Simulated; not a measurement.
# Bilayer T-CdI2 in a field along the normal: induced dipole (PBEsol)

A gate puts a field across bilayer T-CdI2. How large is the induced dipole, and what happens to the gap?

All values are computed: unnamed code, PBEsol, plane waves, no spin–orbit coupling; sawtooth field with a dipole correction, atoms held at their zero-field places, cell area 15.6 Å². The field is the one in the vacuum. Energy changes count from the zero-field run.

| field (V/Å) | dipole (e·Å) | energy change (meV) | gap on the path (eV) |
| --- | --- | --- | --- |
| 0.05 | 0.046 | -1.2 | 2.39 |
| 0.1 | 0.092 | -4.6 | 2.36 |
| 0.2 | 0.184 | -18.4 | 2.28 |
| 0.3 | ? | ? | ? |
| 0.4 | 0.369 | -73.8 | 2.07 |

**Fit.** A least-squares line through the shown values, as rounded, is dipole = 0.000 + 0.923 × field (V/Å); it misses them by 0.001 e·Å at most. The fit misses the rows by 0.000 e·Å on average, and their plain mean by 0.104 e·Å, so the fit does better. The slope is the electronic polarisability of the cell, α = 0.923 e·Å²/V. It also sets the energy, −αF²/2 for a sheet without a dipole of its own: -73.8 meV at 0.4 V/Å. From the weakest to the strongest field the gap on the path changes by -0.32 eV, since the field shifts the levels of one sheet against the other.

**The withheld row.** The prediction is 0.000 + 0.923 × (0.3) = 0.277 e·Å. The run gave dipole 0.277 e·Å, energy change -41.5 meV, gap on the path 2.18 eV. The miss in dipole is +0.000 e·Å, within the scatter of the fitted rows. The mean of the shown rows would have missed by +0.104 e·Å.

Ions don't move, so the lattice part of the screening is missing; semilocal functionals overestimate polarisabilities somewhat.

Wall times in the study that this comes from, which may hold more runs than are used here (CdI2, 6 atoms, k-mesh 6×6×1, cutoff 420 eV), all on 4 threads of Arm Neoverse V1, shared host:

| run | level | runs | wall time |
| --- | --- | --- | --- |
| relaxation of atoms | PBEsol+D3(BJ) | 1 | 9.1 s |
| SCF, states at listed k-points and DOS | PBEsol | 1 | 18 s |
| SCF and bands | PBEsol | 5 | 42 to 44 s each |
